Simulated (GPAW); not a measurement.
The Li K edge of atom 3 in Li2S (P6_3/mmc), with 1 Li at 2.24 Å, 1 S at 2.43 Å, 3 S at 2.53 Å and 3 Li at 2.62 Å (8-fold, site symmetry 3m), was computed in 3 ways: full core hole (charged cell), half core hole and no core hole. Program and functional: GPAW, LDA, Gaussian full width 0.9 eV up to 4 eV, rising linearly to 3.5 eV at 25 eV; cells of 6 and 18 atoms (the run without a hole in the smaller).

Each run is counted from its own lowest empty level or Fermi level and scaled to a mean of 1 over its first 20 eV.

| E (eV) | run 1 | run 2 | run 3 |
| --- | --- | --- | --- |
| -2.00 | 0.00 | 0.00 | 0.00 |
| -1.25 | 0.00 | 0.00 | 0.00 |
| -0.50 | 0.03 | 0.02 | 0.04 |
| 0.25 | 0.26 | 0.28 | 1.10 |
| 1.00 | 0.67 | 1.25 | 3.11 |
| 1.75 | 0.48 | 1.06 | 1.81 |
| 2.50 | 0.92 | 1.57 | 1.71 |
| 3.25 | 1.41 | 1.81 | 1.69 |
| 4.00 | 1.49 | 1.36 | 0.99 |
| 4.75 | 1.27 | 1.19 | 0.89 |
| 5.50 | 0.70 | 0.79 | 0.65 |
| 6.25 | 0.82 | 0.78 | 0.73 |
| 7.00 | 1.00 | 1.00 | 0.97 |
| 7.75 | 1.07 | 0.91 | 0.89 |
| 8.50 | 0.98 | 0.94 | 0.95 |
| 9.25 | 0.91 | 1.14 | 1.03 |
| 10.00 | 1.14 | 1.20 | 0.99 |
| 10.75 | 1.26 | 1.06 | 0.88 |
| 11.50 | 1.17 | 0.95 | 0.84 |
| 12.25 | 1.09 | 0.99 | 0.83 |
| 13.00 | 1.09 | 0.98 | 0.76 |
| 13.75 | 1.07 | 0.94 | 0.74 |
| 14.50 | 1.05 | 0.92 | 0.73 |
| 15.25 | 1.06 | 0.88 | 0.69 |
| 16.00 | 1.06 | 0.83 | 0.66 |
| 16.75 | 1.02 | 0.81 | 0.66 |
| 17.50 | 0.99 | 0.80 | 0.66 |
| 18.25 | 0.96 | 0.79 | 0.65 |
| 19.00 | 0.93 | 0.76 | 0.60 |
| 19.75 | 0.91 | 0.73 | 0.54 |
| 20.50 | 0.87 | 0.69 | 0.49 |
| 21.25 | 0.81 | 0.62 | 0.45 |
| 22.00 | 0.74 | 0.55 | 0.41 |
| 22.75 | 0.67 | 0.50 | 0.39 |
| 23.50 | 0.63 | 0.48 | 0.38 |
| 24.25 | 0.60 | 0.47 | 0.39 |
| 25.00 | 0.57 | 0.46 | 0.38 |
| 25.75 | 0.53 | 0.43 | 0.36 |
| 26.50 | 0.47 | 0.39 | 0.33 |
| 27.25 | 0.42 | 0.35 | 0.31 |
| 28.00 | 0.37 | 0.32 | 0.29 |
| 28.75 | 0.33 | 0.30 | 0.28 |
| 29.50 | 0.30 | 0.30 | 0.29 |
| 30.25 | 0.29 | 0.30 | 0.30 |

**Question.** Which run is which?

Run 1: no core hole (area from −2 to 6 eV 5.5, main maxima 1.0 eV (0.67), 4.2 eV (1.51), 7.9 eV (1.08) and 10.7 eV (1.26)). Run 2: half core hole (area from −2 to 6 eV 7.1, main maxima 1.2 eV (1.33), 2.9 eV (1.95), 7.1 eV (1.01) and 9.8 eV (1.20)). Run 3: full core hole (charged cell) (area from −2 to 6 eV 9.1, main maxima 1.0 eV (3.11), 3.0 eV (1.74), 7.0 eV (0.97) and 9.4 eV (1.03)). With each curve scaled to its own mean, the area from −2 to 6 eV with the hole is 9.1 against 5.5, and the centre of weight from −1 to 20 eV moves by -2.5 eV: the hole pulls the absorber's empty states down.

Measured cost of this study's runs, whether or not they are used above (GPAW, LDA, Li2S, cutoff 500 eV), all on 4 MPI ranks of Intel Xeon Platinum 8488C (Sapphire Rapids), shared host:

| run | atoms | k-mesh | spectrum's k-mesh | empty bands | core hole | wall time |
| --- | --- | --- | --- | --- | --- | --- |
| SCF | 6 | 7×7×4 | – | – | – | 13 s |
| core-level spectrum | 6 | 7×7×4 | 5×5×3 | 60 | – | 24 s |
| core-level spectrum | 18 | 3×3×2 | 3×3×3 | 172 | FCH | 1.9 min |
| core-level spectrum | 18 | 3×3×2 | 3×3×3 | 172 | HCH | 89 s |

[Hosts, paths, dates, database ids (printed as entryN), source tags and the programs' standing remarks are cut or masked in the printed files.]

[Lists of maxima count a maximum above −3 eV only where it reaches 4 % of the highest in the window and stands out from its surroundings by 2 % of it (1.5 % where it reaches 55 %); shoulders and weaker maxima are passed over, and of the rest the first, up to two pre-edge ones and the few strongest are named.]
